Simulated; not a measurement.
# Collinear magnetic orders of EuCuAs

Does EuCuAs prefer parallel or opposed moments?

Calculated with an electronic-structure code; PBEsol with U = 6 eV on Eu f; plane-wave spin-polarised DFT, collinear, default PAW files, self-consistent single point.

The experiments to compare with:

For EuCuAs, hexagonal BeZrSi-type (powder, zero field, 1.5 K), “Interplay between Magnetism and Topology: Large Topological Hall Effect in an Antiferromagnetic Topological Insulator, EuCuAs” (2023, pmc:10273232) gives, by powder neutron diffraction: moment (ordered moment per Eu2+ in the helical phase) 6.95 ± 0.02 μB [refined ordered moment in an incommensurate helical structure, not a collinear state].

Report form: the programs' logs are mostly left out.

### 1. The structure

Symmetry: P6_3/mmc, No. 194, hexagonal system. The conventional cell has a = 4.199 Å, b = 4.199 Å, c = 8.334 Å, α = 90.00°, β = 90.00°, γ = 120.00°. Eu has 6 As at 3.20 Å and 6 Cu at 3.20 Å nearest. Nearest to Cu lie 3 As at 2.42 Å and 6 Eu at 3.20 Å. As has 3 Cu at 2.42 Å and 6 Eu at 3.20 Å nearest. Farther neighbours are not listed.

### 2. Start 1: ferro ++

The density is converged from the given moments; the state reached depends on that start.

All moments start parallel, the simplest order.

File input.yaml:

```yaml
crystal:
  lattice:
    - [4.1987926088, 0.0, 0.0]
    - [-2.0993963044, 3.6362610644, 0.0]
    - [0.0, 0.0, 8.33399635]
  atoms:
    - { symbol: Eu, position: [0.0, 0.0, 0.5], spin: 7.0 }
    - { symbol: Eu, position: [0.0, 0.0, 0.0], spin: 7.0 }
    - { symbol: Cu, position: [0.66666667, 0.33333333, 0.25] }
    - { symbol: Cu, position: [0.33333333, 0.66666667, 0.75] }
    - { symbol: As, position: [0.33333333, 0.66666667, 0.25] }
    - { symbol: As, position: [0.66666667, 0.33333333, 0.75] }
magnetization:
  spin_polarized: true
kpoints:
  mp_grid: { grid: [10, 10, 4] }
hamiltonian:
  xc: pbesol
  hubbard:
    sites: [{ species: Eu, l: f, u_eff: 6.0 }]
    projectors: ortho-atomic
scf:
  occupations: { method: fermi_dirac, width: 0.1 }
checkpoint:
  write: ground.run
  compress: false
  write_wavefunctions: false
  write_every: 100000
```

On the command line:

```sh
$ dft run input.yaml --threads 4 --pin off --max-ram 15360MiB --backend cpu --events-out ev --progress --plain --runs-dir out
```

It took 41 s on 4 threads of Arm Neoverse V1, shared host; peak memory 0.99 GiB; 2.6 min of CPU time.

Site moment by atom:

| atom | site moment (μB) |
| --- | --- |
| Eu1 | 6.91 |
| Eu2 | 6.91 |
| Cu3 | -0.02 |
| Cu4 | -0.02 |
| As5 | -0.04 |
| As6 | -0.04 |

The run ends ferromagnetic, with moments up to 6.91 μB.

### 3. Order 2, typed as antiferro +−

Opposed moments come next; the k mesh has the same density, so that energies compare.

input.yaml, as its differences from that of step 2:

```diff
@@ -7,3 +7,3 @@
     - { symbol: Eu, position: [0.0, 0.0, 0.5], spin: 7.0 }
-    - { symbol: Eu, position: [0.0, 0.0, 0.0], spin: 7.0 }
+    - { symbol: Eu, position: [0.0, 0.0, 0.0], spin: -7.0 }
     - { symbol: Cu, position: [0.66666667, 0.33333333, 0.25] }
@@ -28 +28,6 @@
   write_every: 100000
+output:
+  write_density: true
+  write_potential: true
+  elf: true
+  volumetric_format: npy
```

Elapsed: 50 s, on 4 threads; peak memory 1.1 GiB.

Site moment by atom:

| atom | site moment (μB) |
| --- | --- |
| Eu1 | 6.92 |
| Eu2 | -6.92 |
| Cu3 | 0.00 |
| Cu4 | 0.00 |
| As5 | 0.00 |
| As6 | 0.00 |

The run ends antiferromagnetic, with moments up to 6.92 μB, 1.12 meV an atom above the first run in free energy.

Spin density in the ac plane at fractional y = 0.333, with atoms of Cu and As within 0.2 Å of it.

Ten even steps from '0' (-3.65 × 1e-2 e/Å³) to '9' (3.66 × 1e-2 e/Å³), each cell a mean:
```
21012334444433
32223344444443
33333444555444
44444445566544
44444455555554
44444455444554
55555544454445
55555554333445
56666555444455
66776655555556
77887665555566
78997665555566
78987665555566
67776665555556
66666655555555
55555555555555
55555555555555
55555555555555
44444444444444
44444444444444
43334444444444
33223344444443
22112334444433
21002334444433
```
Columns run along a (4.2 Å), rows up along c (8.3 Å). Atoms in or near the plane, at fractional coordinates: Cu at (0.67, 0.25), As at (0.67, 0.75).

Valence density in the ac plane at fractional y = 0.333, with atoms of Cu and As within 0.2 Å of it. It is the smooth field of the valence electrons, not physical close to the nuclei.

Ten steps, logarithmic in the rise over the least value, from '0' (0 e/Å³) to '9' (52 e/Å³), each cell a mean:
```
00000000000000
00000000000000
00000000010000
00000001222100
00000012565310
00000013787511
00000013676410
00000011343210
00000000111100
00000000000000
00000000000000
00000000000000
00000000000000
00000000000000
00000000000000
00000000222100
00000012576410
00000013898510
00000013787510
00000001344200
00000000010000
00000000000000
00000000000000
00000000000000
```
Columns run along a (4.2 Å), rows up along c (8.3 Å). Atoms in or near the plane, at fractional coordinates: Cu at (0.67, 0.25), As at (0.67, 0.75).

ELF in the ac plane at fractional y = 0.333, with atoms of Cu and As within 0.2 Å of it. It is the smooth field of the valence electrons, not physical close to the nuclei.

Values, 24 rows by 14 columns, each cell a mean:
```
0.09 0.15 0.21 0.18 0.10 0.06 0.09 0.18 0.32 0.36 0.33 0.24 0.11 0.06
0.08 0.09 0.11 0.10 0.08 0.10 0.25 0.45 0.61 0.65 0.63 0.53 0.30 0.14
0.15 0.11 0.09 0.10 0.14 0.25 0.51 0.66 0.71 0.72 0.72 0.69 0.55 0.34
0.31 0.21 0.18 0.19 0.28 0.45 0.64 0.67 0.66 0.64 0.65 0.67 0.66 0.54
0.41 0.29 0.25 0.26 0.37 0.55 0.65 0.61 0.41 0.29 0.37 0.55 0.65 0.61
0.43 0.29 0.25 0.26 0.38 0.56 0.64 0.54 0.23 0.21 0.20 0.42 0.63 0.62
0.42 0.29 0.25 0.26 0.38 0.56 0.64 0.57 0.30 0.21 0.26 0.48 0.64 0.61
0.37 0.26 0.23 0.24 0.34 0.51 0.65 0.65 0.57 0.51 0.55 0.63 0.66 0.59
0.22 0.14 0.12 0.13 0.19 0.34 0.59 0.68 0.70 0.70 0.70 0.70 0.63 0.44
0.10 0.08 0.09 0.08 0.09 0.15 0.35 0.56 0.68 0.71 0.69 0.62 0.41 0.21
0.08 0.12 0.16 0.14 0.09 0.07 0.14 0.28 0.45 0.50 0.47 0.36 0.17 0.08
0.10 0.18 0.25 0.22 0.12 0.06 0.06 0.10 0.18 0.21 0.19 0.14 0.07 0.05
0.09 0.15 0.20 0.18 0.10 0.06 0.06 0.09 0.12 0.13 0.13 0.10 0.06 0.05
0.08 0.10 0.11 0.11 0.09 0.08 0.11 0.15 0.18 0.18 0.18 0.17 0.12 0.09
0.17 0.15 0.15 0.15 0.16 0.18 0.20 0.20 0.19 0.19 0.19 0.20 0.20 0.19
0.35 0.36 0.36 0.36 0.36 0.32 0.22 0.18 0.20 0.21 0.20 0.18 0.21 0.28
0.47 0.54 0.54 0.54 0.50 0.36 0.19 0.20 0.34 0.49 0.39 0.24 0.18 0.28
0.50 0.57 0.57 0.57 0.53 0.36 0.18 0.22 0.58 0.85 0.69 0.32 0.18 0.27
0.49 0.55 0.56 0.56 0.51 0.36 0.18 0.21 0.46 0.69 0.54 0.28 0.18 0.27
0.43 0.47 0.47 0.47 0.44 0.35 0.21 0.18 0.23 0.28 0.25 0.20 0.19 0.29
0.24 0.22 0.21 0.22 0.24 0.25 0.23 0.20 0.19 0.19 0.19 0.19 0.22 0.24
0.10 0.10 0.11 0.10 0.10 0.11 0.15 0.18 0.19 0.19 0.19 0.19 0.16 0.13
0.08 0.12 0.16 0.14 0.09 0.06 0.07 0.11 0.14 0.15 0.15 0.12 0.08 0.06
0.10 0.18 0.25 0.22 0.12 0.06 0.05 0.08 0.13 0.15 0.14 0.10 0.06 0.05
```
Columns run along a (4.2 Å), rows up along c (8.3 Å). Atoms in or near the plane, at fractional coordinates: Cu at (0.67, 0.25), As at (0.67, 0.75).

### 4. Start 3: antiferro q=(0,1/2,0) +−+−

Wavevectors q are in fractions of the reciprocal vectors of the first cell as typed.

The cell is doubled to 12 atoms to hold this order.

input.yaml, the sections that differ from step 3:

```yaml
crystal:
  lattice:
    - [4.1987926088, 0.0, 0.0]
    - [-4.1987926088, 7.2725221288, 0.0]
    - [0.0, 0.0, 8.33399635]
  atoms:
    - { symbol: Eu, position: [0.0, 0.0, 0.5], spin: 7.0 }
    - { symbol: Eu, position: [0.0, 0.5, 0.5], spin: -7.0 }
    - { symbol: Eu, position: [0.0, 0.0, 0.0], spin: 7.0 }
    - { symbol: Eu, position: [0.0, 0.5, 0.0], spin: -7.0 }
    - { symbol: Cu, position: [0.66666667, 0.166666665, 0.25] }
    - { symbol: Cu, position: [0.66666667, 0.666666665, 0.25] }
    - { symbol: Cu, position: [0.33333333, 0.333333335, 0.75] }
    - { symbol: Cu, position: [0.33333333, 0.833333335, 0.75] }
    - { symbol: As, position: [0.33333333, 0.333333335, 0.25] }
    - { symbol: As, position: [0.33333333, 0.833333335, 0.25] }
    - { symbol: As, position: [0.66666667, 0.166666665, 0.75] }
    - { symbol: As, position: [0.66666667, 0.666666665, 0.75] }
kpoints:
  mp_grid: { grid: [10, 5, 4] }
# magnetization, hamiltonian, scf, checkpoint: as in step 3
# output: removed
```

The job ended after 5.5 min (4 threads; peak memory 3.2 GiB).

Site moment by atom:

| atom | site moment (μB) |
| --- | --- |
| Eu1 | 6.91 |
| Eu2 | -6.91 |
| Eu3 | 6.91 |
| Eu4 | -6.91 |
| Cu5 | 0.00 |
| Cu6 | 0.00 |
| Cu7 | 0.00 |
| Cu8 | 0.00 |
| As9 | 0.01 |
| As10 | -0.01 |
| As11 | -0.01 |
| As12 | 0.01 |

The run ends antiferromagnetic, with moments up to 6.91 μB, 1.85 meV an atom above the first run in free energy.

### 5. Run 4 (antiferro q=(0,1/2,1/2) +−+−)

This order needs a doubled cell of 12 atoms.

This run holds the same structure in another cell (c 8.334 → 9.332 Å, α 90.0 → 63.3°, β 90.0 → 103.0°).

input.yaml, the sections that differ from step 4:

```yaml
crystal:
  lattice:
    - [4.1987926088, 0.0, 0.0]
    - [-4.1987926088, 7.2725221288, 0.0]
    - [-2.0993963044, 3.6362610644, 8.33399635]
  atoms:
    - { symbol: Eu, position: [0.0, 0.75, 0.5], spin: 7.0 }
    - { symbol: Eu, position: [0.0, 0.25, 0.5], spin: -7.0 }
    - { symbol: Eu, position: [0.0, 0.0, 0.0], spin: 7.0 }
    - { symbol: Eu, position: [0.0, 0.5, 0.0], spin: -7.0 }
    - { symbol: Cu, position: [0.66666667, 0.041666665, 0.25] }
    - { symbol: Cu, position: [0.66666667, 0.541666665, 0.25] }
    - { symbol: Cu, position: [0.33333333, 0.958333335, 0.75] }
    - { symbol: Cu, position: [0.33333333, 0.458333335, 0.75] }
    - { symbol: As, position: [0.33333333, 0.208333335, 0.25] }
    - { symbol: As, position: [0.33333333, 0.708333335, 0.25] }
    - { symbol: As, position: [0.66666667, 0.791666665, 0.75] }
    - { symbol: As, position: [0.66666667, 0.291666665, 0.75] }
kpoints:
  mp_grid: { grid: [9, 9, 9] }
# magnetization, hamiltonian, scf, checkpoint: as in step 4
```

Wall time 9.4 min (4 threads); peak memory 7.2 GiB.

Residual by cycle:

cycle, log10 residual and a bar from the least value:
```
        1        1.6 ##############################
        2        0.6 ########################
        3        0.5 #######################
        4        0.1 #####################
        5       -0.9 ###############
        6       -1.4 ###########
        7       -1.7 #########
        8       -1.6 ##########
        9       -2.5 ####
       10       -3.0 #
       11       -3.2
```

The run was cut off at its time limit.

After 11 cycles the residual stands at 5.9e-4.

### 6. Run 5 (antiferro q=(0,1/2,0) +−−+)

The cell is doubled to 12 atoms to hold this order.

input.yaml, the sections that differ from step 5:

```yaml
crystal:
  lattice:
    - [4.1987926088, 0.0, 0.0]
    - [-4.1987926088, 7.2725221288, 0.0]
    - [0.0, 0.0, 8.33399635]
  atoms:
    - { symbol: Eu, position: [0.0, 0.0, 0.5], spin: 7.0 }
    - { symbol: Eu, position: [0.0, 0.5, 0.5], spin: -7.0 }
    - { symbol: Eu, position: [0.0, 0.0, 0.0], spin: -7.0 }
    - { symbol: Eu, position: [0.0, 0.5, 0.0], spin: 7.0 }
    - { symbol: Cu, position: [0.66666667, 0.166666665, 0.25] }
    - { symbol: Cu, position: [0.66666667, 0.666666665, 0.25] }
    - { symbol: Cu, position: [0.33333333, 0.333333335, 0.75] }
    - { symbol: Cu, position: [0.33333333, 0.833333335, 0.75] }
    - { symbol: As, position: [0.33333333, 0.333333335, 0.25] }
    - { symbol: As, position: [0.33333333, 0.833333335, 0.25] }
    - { symbol: As, position: [0.66666667, 0.166666665, 0.75] }
    - { symbol: As, position: [0.66666667, 0.666666665, 0.75] }
kpoints:
  mp_grid: { grid: [10, 5, 4] }
# magnetization, hamiltonian, scf, checkpoint: as in step 5
```

Elapsed: 5.3 min, on 4 threads; peak memory 3.2 GiB.

The run ends antiferromagnetic, with moments up to 6.91 μB, 2.13 meV an atom above the first run in free energy.

### 7. Order 6, typed as antiferro q=(0,0,1/2) +−+−

This order needs a doubled cell of 12 atoms.

This run holds the same structure in another cell (b 8.398 → 4.199 Å, c 8.334 → 16.668 Å).

input.yaml, the sections that differ from step 6:

```yaml
crystal:
  lattice:
    - [4.1987926088, 0.0, 0.0]
    - [-2.0993963044, 3.6362610644, 0.0]
    - [0.0, 0.0, 16.6679927]
  atoms:
    - { symbol: Eu, position: [0.0, 0.0, 0.25], spin: 7.0 }
    - { symbol: Eu, position: [0.0, 0.0, 0.75], spin: -7.0 }
    - { symbol: Eu, position: [0.0, 0.0, 0.0], spin: 7.0 }
    - { symbol: Eu, position: [0.0, 0.0, 0.5], spin: -7.0 }
    - { symbol: Cu, position: [0.66666667, 0.33333333, 0.125] }
    - { symbol: Cu, position: [0.66666667, 0.33333333, 0.625] }
    - { symbol: Cu, position: [0.33333333, 0.66666667, 0.375] }
    - { symbol: Cu, position: [0.33333333, 0.66666667, 0.875] }
    - { symbol: As, position: [0.33333333, 0.66666667, 0.125] }
    - { symbol: As, position: [0.33333333, 0.66666667, 0.625] }
    - { symbol: As, position: [0.66666667, 0.33333333, 0.375] }
    - { symbol: As, position: [0.66666667, 0.33333333, 0.875] }
kpoints:
  mp_grid: { grid: [10, 10, 2] }
# magnetization, hamiltonian, scf, checkpoint: as in step 6
```

Run time: 3.9 min. Hardware: 4 threads; peak memory 2.3 GiB; 15 min of CPU time.

The run ends antiferromagnetic, with moments up to 6.91 μB, 0.552 meV an atom above the first run in free energy.

### 8. The states side by side

Lowest of the starts tried; no proof of the ground state. Ranking, by row:

```
               typed order        final state  order kept  energy over the lowest (meV an atom)  energy (meV a magnetic atom)  largest moment (μB)  net moment (μB a cell)  atoms
                  ferro ++      ferromagnetic         yes                                     0                             0                 6.91                   14.05      6
antiferro q=(0,0,1/2) +-+-  antiferromagnetic         yes                                 0.552                         1.657                6.914                       0     12
              antiferro +-  antiferromagnetic         yes                                 1.124                         3.373                6.916                       0      6
antiferro q=(0,1/2,0) +-+-  antiferromagnetic         yes                                 1.846                         5.538                6.909                       0     12
antiferro q=(0,1/2,0) +--+  antiferromagnetic         yes                                 2.134                         6.401                6.907                       0     12
```

### 9. Check by the couplings

Couplings from a run on the lowest state (constrained moments), the nearest shells, then any above a tenth of the largest J:

| pair | distance (Å) | mean J (meV) | range within the shell (meV) |
| --- | --- | --- | --- |
| Eu–Eu | 4.17 | 0.351 | 0 |
| Eu–Eu | 4.20 | 0.528 | 0 |
| Eu–Eu | 5.92 | 0.0101 | 0 |
| Eu–Eu | 7.27 | -0.0151 | 0 |
| Eu–Eu | 8.33 | 0.0206 | 0 |
| Eu–Eu | 8.38 | 0.0608 | 0 |
| Eu–Eu | 8.40 | 0.0376 | 0 |
| Eu–Eu | 9.33 | 0.00241 | 0 |

With E = −Σ J e·e over ordered pairs, summed pair by pair out to 11.83 Å, the orders cost (meV a magnetic atom):

```
               typed order  self-consistent  from the couplings
                  ferro ++              0.0                 0.0
antiferro q=(0,0,1/2) +-+-              1.7                 1.6
              antiferro +-              3.4                 3.2
antiferro q=(0,1/2,0) +-+-              5.5                 5.3
antiferro q=(0,1/2,0) +--+              6.4                 6.3
```

### 10. Summary of results

| Property | Result |
| --- | --- |
| lowest state found | ferromagnetic (typed ferro ++) |
| largest site moment in that state | 6.91 μB |
| net moment a cell in that state | 14.1 μB |
| next state | antiferromagnetic, 1.66 meV a magnetic atom higher |

Of the runs that finished, the ferromagnetic state from the start «ferro ++» lies lowest, with moments up to 6.91 μB, 1.7 meV a magnetic atom below the next, an antiferromagnetic state. The two lowest states lie so close that the mesh, the functional or spin–orbit coupling could swap them. The moments on Eu change by no more than 1 % between the orders, so they keep their size. The couplings rank the orders as the self-consistent runs do; the largest miss is 0.247 meV, on an order at 5.54 meV. Not in the ranking, since the run did not finish: «antiferro q=(0,1/2,1/2) +−+−».

What this leaves open: Only free energies at a smearing of 0.1 eV are compared; with states at the Fermi level the differences shift at zero width. Only 5 distinct collinear end states were compared; further patterns, canted and longer-period orders are not in the ranking. Computed site moments are spin alone, inside a sphere; measured ones hold the orbital part as well. The cell is a computed entry of a database, at its computed volume; whether it is the phase that this substance takes at low temperature was not checked, so the results belong to this structure alone. The 4f shell is half filled, so it carries no orbital moment to first order.

Computed beside measured:

| quantity | measured | PBEsol with U = 6 eV on Eu f |
| --- | --- | --- |
| moment (Eu) (μB) | 6.95 | 6.91 (-0.6 %) |

Measured values from pmc:10273232 (2023).

Verdict: The moment is off by -0.6 %. No cell relaxation is part of this session.

[Logs and program files are shortened in this print: banners, set-up blocks, solver, clock and traceback lines can be left out without a mark of their own.]

[Logs are printed without paths, hosts, clocks, repeated set-up lines and the standing remarks that a program may print on its own settings, such as how far it seeks lower states.]

[Hosts, paths, dates, database ids (printed as entryN), source tags and the programs' standing remarks are cut or masked in the printed files.]

[Where a cell is said to come from a database of computed structures, the database is the Materials Project.]
